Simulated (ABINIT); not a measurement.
# Beyond one shot: GaP (P6_3mc), part 2 of 3

How far does self-consistency move the gap of GaP (P6_3mc)?

ABINIT 10.8.3; LDA and many-body steps on it, plane waves. Known limits of the many-body steps: not at the basis limit; no spin-orbit coupling; coarse k mesh.

So far. Step 5 (evGW0, cycle 1): Against G0W0 in ABINIT (3×3×2 mesh, 124 bands, screening to 130.6 eV, Godby-Needs plasmon pole), the gap moves by +0.265 eV. This first cycle still uses the starting levels; it takes the full correction, at all points of the mesh, and its linearised value is 2.196 eV. Step 6 (evGW0, cycle 2): Against the cycle before, the gap moves by −0.163 eV.

## 7. evGW0, cycle 3

Level of this step: evGW0 on LDA, plane waves, norm-conserving pseudopotentials (ABINIT).

File run.abi:

```
acell 3*1.0 Angstrom
rprim 
  3.841718884622 -0.000000000005 0.000000000000
  -1.920859442307 3.327026148284 0.000000000000
  0.000000000000 0.000000000000 6.332932730000
ntypat 2
znucl 31 15
natom 4
typat 1 1 2 2
xred 
  0.666666666667 0.333333333333 0.500054490000
  0.333333333333 0.666666666667 0.000054490000
  0.666666666667 0.333333333333 0.873945510000
  0.333333333333 0.666666666667 0.373945510000
pp_dirpath "pseudos"
pseudos "Ga.upf, P.upf"
ecut 45
ngkpt 3 3 2
nshiftk 1
shiftk 0 0 0
kptopt 1
chksymbreak 0
istwfk *1
occopt 1
irdwfk 1
optdriver 4
nband 124
gwcalctyp 10
ecutsigx 45
symsigma 1
nkptgw 6
kptgw 
  0.0000000000 0.0000000000 0.0000000000
  0.3333333333 0.0000000000 0.0000000000
  0.3333333333 0.3333333333 0.0000000000
  0.0000000000 0.0000000000 0.5000000000
  0.3333333333 0.0000000000 0.5000000000
  0.3333333333 0.3333333333 0.5000000000
bdgw 
  21 40
  21 40
  21 40
  21 40
  21 40
  21 40
ecuteps 4.8
irdscr 1
ppmodel 1
irdqps 1
indata_prefix "in"
outdata_prefix "out"
tmpdata_prefix "tmp"
```

Run with:

```sh
$ OMP_NUM_THREADS=1 mpirun -n 4 abinit run.abi > log
```

Log:

```text
.Version 10.8.3 of ABINIT. v10.8.2 released Aug 2026.

 Symmetries : space group P6_3 m c (#186); Bravais hP (primitive hexag.)
[... echo of the input left out ...]
== DATASET  1 ==================================================================
-   mpi_nproc: 4, omp_nthreads: 1 (-1 if OMP is not activated)

--- !DatasetInfo
iteration_state: {dtset: 1, }
dimensions: {natom: 4, nkpt: 6, mband: 124, nsppol: 1, nspinor: 1, nspden: 1, mpw: 7893, }
cutoff_energies: {ecut:  45.0, pawecutdg:  -1.0, }
[...]
.  kptgw no:  4; Maximum DeltaE = (   0.014   0.001) for band index: 17
.  kptgw no:  5; Maximum DeltaE = (   0.006  -0.009) for band index: 19
.  kptgw no:  6; Maximum DeltaE = (   0.003  -0.010) for band index: 19

== END DATASET(S) ==============================================================
================================================================================

 -outvars: echo values of variables after computation  --------
           etotal      0.0000000000E+00
            nband         124
             nkpt           6
          spgroup         186
 [... the other variables as echoed above ...]

 Calculation completed.
```

Elapsed: 3.2 min, on 4 MPI ranks of Intel Xeon 6975P-C (Granite Rapids), shared host; peak memory 2.4 GiB; 13 min of CPU time.

This step gave:

* quasiparticle gap on the mesh: 2.320 eV
* gap of the density functional on the mesh: 1.189 eV
* k of the valence top: 0, 0, 0
* k of the conduction bottom: 0, 0, 0
* least direct quasiparticle gap on the computed points: 2.320 eV

Against the cycle before, the gap moves by +0.022 eV.

## 8. evGW0, cycle 4

run.abi is that of step 7.

Log:

```text
.Version 10.8.3 of ABINIT. v10.8.2 released Aug 2026.

 Symmetries : space group P6_3 m c (#186); Bravais hP (primitive hexag.)
[... echo of the input left out ...]
== DATASET  1 ==================================================================
-   mpi_nproc: 4, omp_nthreads: 1 (-1 if OMP is not activated)

--- !DatasetInfo
iteration_state: {dtset: 1, }
dimensions: {natom: 4, nkpt: 6, mband: 124, nsppol: 1, nspinor: 1, nspden: 1, mpw: 7893, }
cutoff_energies: {ecut:  45.0, pawecutdg:  -1.0, }
[...]
.  kptgw no:  4; Maximum DeltaE = (  -0.003   0.001) for band index: 17
.  kptgw no:  5; Maximum DeltaE = (  -0.001  -0.010) for band index: 19
.  kptgw no:  6; Maximum DeltaE = (  -0.000  -0.010) for band index: 19

== END DATASET(S) ==============================================================
================================================================================

 -outvars: echo values of variables after computation  --------
           etotal      0.0000000000E+00
            nband         124
             nkpt           6
          spgroup         186
 [... the other variables as echoed above ...]

 Calculation completed.
```

Run time: 3.1 min. Hardware: 4 MPI ranks; peak memory 2.4 GiB.

Numbers from this step:

```
quasiparticle gap on the mesh                         : 2.317 eV
gap of the density functional on the mesh             : 1.189 eV
k of the valence top                                  : 0, 0, 0
k of the conduction bottom                            : 0, 0, 0
least direct quasiparticle gap on the computed points : 2.317 eV
```

Against the cycle before, the gap moves by −0.003 eV.

## 9. Screening, 3×3×2 mesh, 124 bands, screening to 130.6 eV

This step: RPA screening on LDA, plane waves, norm-conserving pseudopotentials.

File run.abi:

```
acell 3*1.0 Angstrom
rprim 
  3.841718884622 -0.000000000005 0.000000000000
  -1.920859442307 3.327026148284 0.000000000000
  0.000000000000 0.000000000000 6.332932730000
ntypat 2
znucl 31 15
natom 4
typat 1 1 2 2
xred 
  0.666666666667 0.333333333333 0.500054490000
  0.333333333333 0.666666666667 0.000054490000
  0.666666666667 0.333333333333 0.873945510000
  0.333333333333 0.666666666667 0.373945510000
pp_dirpath "pseudos"
pseudos "Ga.upf, P.upf"
ecut 45
ngkpt 3 3 2
nshiftk 1
shiftk 0 0 0
kptopt 1
chksymbreak 0
istwfk *1
occopt 1
irdwfk 1
optdriver 3
nband 124
ecuteps 4.8
inclvkb 2
awtr 1
symchi 1
gwcalctyp 10
mbpt_sciss 0.996 eV
nqptdm 1
qptdm 
  0 0 0
indata_prefix "in"
outdata_prefix "out"
tmpdata_prefix "tmp"
```

Log:

```text
.Version 10.8.3 of ABINIT. v10.8.2 released Aug 2026.

 Symmetries : space group P6_3 m c (#186); Bravais hP (primitive hexag.)
[... echo of the input left out ...]
== DATASET  1 ==================================================================
-   mpi_nproc: 4, omp_nthreads: 1 (-1 if OMP is not activated)

--- !DatasetInfo
iteration_state: {dtset: 1, }
dimensions: {natom: 4, nkpt: 6, mband: 124, nsppol: 1, nspinor: 1, nspden: 1, mpw: 7893, }
cutoff_energies: {ecut:  45.0, pawecutdg:  -1.0, }
electrons: {nelect:   5.20000000E+01, charge:   0.00000000E+00, occopt:   1.00000000E+00, tsmear:   1.00000000E-02, }

 SCREENING: Calculation of the susceptibility and dielectric matrices

 Based on a program developped by R.W. Godby, V. Olevano, G. Onida, and L. Reining.
 Incorporated in ABINIT by V. Olevano, G.-M. Rignanese, and M. Torrent.
.Using double precision arithmetic ; gwpc =  8

[... cell and pseudopotentials left out ...]
--------------------------------------------------------------------------------

 ==== K-mesh for the wavefunctions ====
 Number of points in the irreducible wedge :     6
[... list of points left out ...]
 Together with 12 symmetry operations and time-reversal symmetry
 yields    18 points in the full Brillouin Zone.

 ==== Q-mesh for the screening function ====
 Number of points in the irreducible wedge :     6
[... list of points left out ...]
 Together with 12 symmetry operations and time-reversal symmetry
 yields    18 points in the full Brillouin Zone.

 setmesh: FFT mesh size selected  =    25x   25x   48
          total number of points  =        30000

 vcoul_init : cutoff-mode = AUXILIARY_FUNCTION
 q-points for optical limit:   1
     1)      0.000010    0.000020    0.000030

 Dielectric matrix will be calculated only for some
 selected q points provided by the user through the input variables
 nqptdm and qptdm

- screening: taking advantage of time-reversal symmetry
- Maximum band index for partially occupied states nbvw = 26
- Remaining bands to be divided among processors   nbcw = 98
- Number of bands treated by each node ~24

 rdqps: reading QP wavefunctions of the previous step
        looking for file in_QPS
 file not found, 1st iteration initialized with KS eigenelements

 screening : performing a first self-consistency
 update of the energies in W by a scissor operator
 applying a scissor operator of [eV] :   0.996

 Number of electrons calculated from density =   52.0000; Expected =   52.0000
 average of density, n =  0.095196
 r_s =    1.3586
 omega_plasma =   29.7622 [eV]

 calculating chi0 at frequencies [eV] :
  1    0.000000E+00    0.000000E+00
  2    0.000000E+00    2.976224E+01

--------------------------------------------------------------------------------
  q-point number  1        q = ( 0.000000, 0.000000, 0.000000) [r.l.u.]
--------------------------------------------------------------------------------
[... chi0 elements left out ...]
 For q-point:  0.000010 0.000020 0.000030
  dielectric constant =  16.4987
  dielectric constant without local fields =  17.8262

  Average fulfillment of the sum rule on Im[epsilon] for q-point    1 :     37.98  [%]
[... wings left out ...]
== END DATASET(S) ==============================================================
================================================================================

 -outvars: echo values of variables after computation  --------
           etotal      0.0000000000E+00
            nband         124
             nkpt           6
          spgroup         186
 [... the other variables as echoed above ...]

 Calculation completed.
```

Run time: 48 s. Hardware: 4 MPI ranks; peak memory 1.1 GiB; 3.2 min of CPU time.

Numbers from this step:

* ε∞ with local fields, on this mesh, along the program's q direction: 16.50
* the same without local fields: 17.83
* plasma frequency: 29.76 eV
* plane waves in the screening matrix: 287

This screening uses the functional's bands under a rigid shift, the mean opening of the cycle before.

## 10. Screening, 3×3×2 mesh, 124 bands, screening to 130.6 eV

This step: RPA screening on LDA from quasiparticle energies, plane waves, norm-conserving pseudopotentials.

Changes to run.abi since step 9:

```diff
@@ -31,7 +31,11 @@
 symchi 1
+irdqps 1
 gwcalctyp 10
-mbpt_sciss 0.996 eV
-nqptdm 1
+nqptdm 5
 qptdm 
-  0 0 0
+  0.3333333333 0.0000000000 0.0000000000
+  0.3333333333 0.3333333333 0.0000000000
+  0.0000000000 0.0000000000 0.5000000000
+  0.3333333333 0.0000000000 0.5000000000
+  0.3333333333 0.3333333333 0.5000000000
 indata_prefix "in"
```

File mrgscr.stdin:

```
2
merged
q0_SCR
out_SCR
1
```

Run with:

```sh
$ OMP_NUM_THREADS=1 mpirun -n 4 abinit run.abi > log; mrgscr < mrgscr.stdin
```

Log:

```text
.Version 10.8.3 of ABINIT. v10.8.2 released Aug 2026.

 Symmetries : space group P6_3 m c (#186); Bravais hP (primitive hexag.)
[... echo of the input left out ...]
== DATASET  1 ==================================================================
-   mpi_nproc: 4, omp_nthreads: 1 (-1 if OMP is not activated)

--- !DatasetInfo
iteration_state: {dtset: 1, }
dimensions: {natom: 4, nkpt: 6, mband: 124, nsppol: 1, nspinor: 1, nspden: 1, mpw: 7893, }
cutoff_energies: {ecut:  45.0, pawecutdg:  -1.0, }
[...]
q-point number  1        q = ( 0.333333, 0.000000, 0.000000) [r.l.u.]
--------------------------------------------------------------------------------
[... chi0 elements left out ...]
  Average fulfillment of the sum rule on Im[epsilon] for q-point    2 :     40.23  [%]

--------------------------------------------------------------------------------
  q-point number  2        q = ( 0.333333, 0.333333, 0.000000) [r.l.u.]
--------------------------------------------------------------------------------
[... chi0 elements left out ...]
  Average fulfillment of the sum rule on Im[epsilon] for q-point    3 :     38.60  [%]

 [... 3 further q-points ...]
```

It took 29 s on 4 MPI ranks; peak memory 1 GiB.

This step gave:

```yaml
plasma_frequency: 29.76 eV
plane_waves_in_the_screening_matrix: 287
```

This screening reads the quasiparticle levels of the cycle before.

## 11. evGW, cycle 1

This step: evGW on LDA, plane waves, norm-conserving pseudopotentials.

Changes to run.abi since step 10:

```diff
@@ -25,12 +25,10 @@
 irdwfk 1
-optdriver 3
+optdriver 4
 nband 124
-ecuteps 4.8
-inclvkb 2
-awtr 1
-symchi 1
-irdqps 1
 gwcalctyp 10
-nqptdm 5
-qptdm 
+ecutsigx 45
+symsigma 1
+nkptgw 6
+kptgw 
+  0.0000000000 0.0000000000 0.0000000000
   0.3333333333 0.0000000000 0.0000000000
@@ -40,2 +38,13 @@
   0.3333333333 0.3333333333 0.5000000000
+bdgw 
+  21 40
+  21 40
+  21 40
+  21 40
+  21 40
+  21 40
+ecuteps 4.8
+irdscr 1
+ppmodel 1
+irdqps 1
 indata_prefix "in"
```

Run with:

```sh
$ OMP_NUM_THREADS=1 mpirun -n 4 abinit run.abi > log
```

Log:

```text
.Version 10.8.3 of ABINIT. v10.8.2 released Aug 2026.

 Symmetries : space group P6_3 m c (#186); Bravais hP (primitive hexag.)
[... echo of the input left out ...]
== DATASET  1 ==================================================================
-   mpi_nproc: 4, omp_nthreads: 1 (-1 if OMP is not activated)

--- !DatasetInfo
iteration_state: {dtset: 1, }
dimensions: {natom: 4, nkpt: 6, mband: 124, nsppol: 1, nspinor: 1, nspden: 1, mpw: 7893, }
cutoff_energies: {ecut:  45.0, pawecutdg:  -1.0, }
[...]
.  kptgw no:  4; Maximum DeltaE = (   0.103  -0.001) for band index: 15
.  kptgw no:  5; Maximum DeltaE = (   0.116   0.004) for band index: 19
.  kptgw no:  6; Maximum DeltaE = (   0.118   0.004) for band index: 17

== END DATASET(S) ==============================================================
================================================================================

 -outvars: echo values of variables after computation  --------
           etotal      0.0000000000E+00
            nband         124
             nkpt           6
          spgroup         186
 [... the other variables as echoed above ...]

 Calculation completed.
```

It took 3.1 min on 4 MPI ranks; peak memory 2.4 GiB; 13 min of CPU time.

Numbers from this step:

- quasiparticle gap on the mesh: 2.434 eV
- gap of the density functional on the mesh: 1.189 eV
- k of the valence top: 0, 0, 0
- k of the conduction bottom: 0, 0, 0
- least direct quasiparticle gap on the computed points: 2.434 eV

Against G0W0 in ABINIT (3×3×2 mesh, 124 bands, screening to 130.6 eV, Godby-Needs plasmon pole), the gap moves by +0.238 eV.

## 12. Screening, 3×3×2 mesh, 124 bands, screening to 130.6 eV

This step: RPA screening on LDA, plane waves, norm-conserving pseudopotentials.

File run.abi:

```
acell 3*1.0 Angstrom
rprim 
  3.841718884622 -0.000000000005 0.000000000000
  -1.920859442307 3.327026148284 0.000000000000
  0.000000000000 0.000000000000 6.332932730000
ntypat 2
znucl 31 15
natom 4
typat 1 1 2 2
xred 
  0.666666666667 0.333333333333 0.500054490000
  0.333333333333 0.666666666667 0.000054490000
  0.666666666667 0.333333333333 0.873945510000
  0.333333333333 0.666666666667 0.373945510000
pp_dirpath "pseudos"
pseudos "Ga.upf, P.upf"
ecut 45
ngkpt 3 3 2
nshiftk 1
shiftk 0 0 0
kptopt 1
chksymbreak 0
istwfk *1
occopt 1
irdwfk 1
optdriver 3
nband 124
ecuteps 4.8
inclvkb 2
awtr 1
symchi 1
gwcalctyp 10
mbpt_sciss 1.127 eV
nqptdm 1
qptdm 
  0 0 0
indata_prefix "in"
outdata_prefix "out"
tmpdata_prefix "tmp"
```

Log:

```text
.Version 10.8.3 of ABINIT. v10.8.2 released Aug 2026.

 Symmetries : space group P6_3 m c (#186); Bravais hP (primitive hexag.)
[... echo of the input left out ...]
== DATASET  1 ==================================================================
-   mpi_nproc: 4, omp_nthreads: 1 (-1 if OMP is not activated)

--- !DatasetInfo
iteration_state: {dtset: 1, }
dimensions: {natom: 4, nkpt: 6, mband: 124, nsppol: 1, nspinor: 1, nspden: 1, mpw: 7893, }
cutoff_energies: {ecut:  45.0, pawecutdg:  -1.0, }
[...]
[... chi0 elements left out ...]
 For q-point:  0.000010 0.000020 0.000030
  dielectric constant =  16.0303
  dielectric constant without local fields =  17.3003

  Average fulfillment of the sum rule on Im[epsilon] for q-point    1 :     38.20  [%]
[... wings left out ...]
== END DATASET(S) ==============================================================
================================================================================

 -outvars: echo values of variables after computation  --------
           etotal      0.0000000000E+00
            nband         124
             nkpt           6
          spgroup         186
 [... the other variables as echoed above ...]

 Calculation completed.
```

It took 47 s on 4 MPI ranks; peak memory 1.1 GiB.

This step gave:

```
ε∞ with local fields, on this mesh, along the program's q direction : 16.03
the same without local fields                                       : 17.30
plasma frequency                                                    : 29.76 eV
plane waves in the screening matrix                                 : 287
```

This screening uses the functional's bands under a rigid shift, the mean opening of the cycle before.

(Continued in part 3 of 3.)

[Paths, hosts, dates, memory and timing lines, banners, echoed tables and standing remarks are left out of the program output.]

[Logs are printed without paths, hosts, clocks, repeated set-up lines and the standing remarks that a program may print on its own settings, such as how far it seeks lower states.]

[Runs of the session that timed out or met a known fault of the program may be left out.]

[Hosts, paths, dates, database ids (printed as entryN), source tags and the programs' standing remarks are cut or masked in the printed files.]

[G0W0 gaps are taken among the corrected bands and points alone; a level outside them can change the order at an edge.]

[Where the unnamed code stands beside ABINIT at settings called matched, ABINIT's density can come from a denser mesh and the files from another edition; pairs whose starting gaps differed by over 0.03 eV were left out, so agreement reads better than it is.]
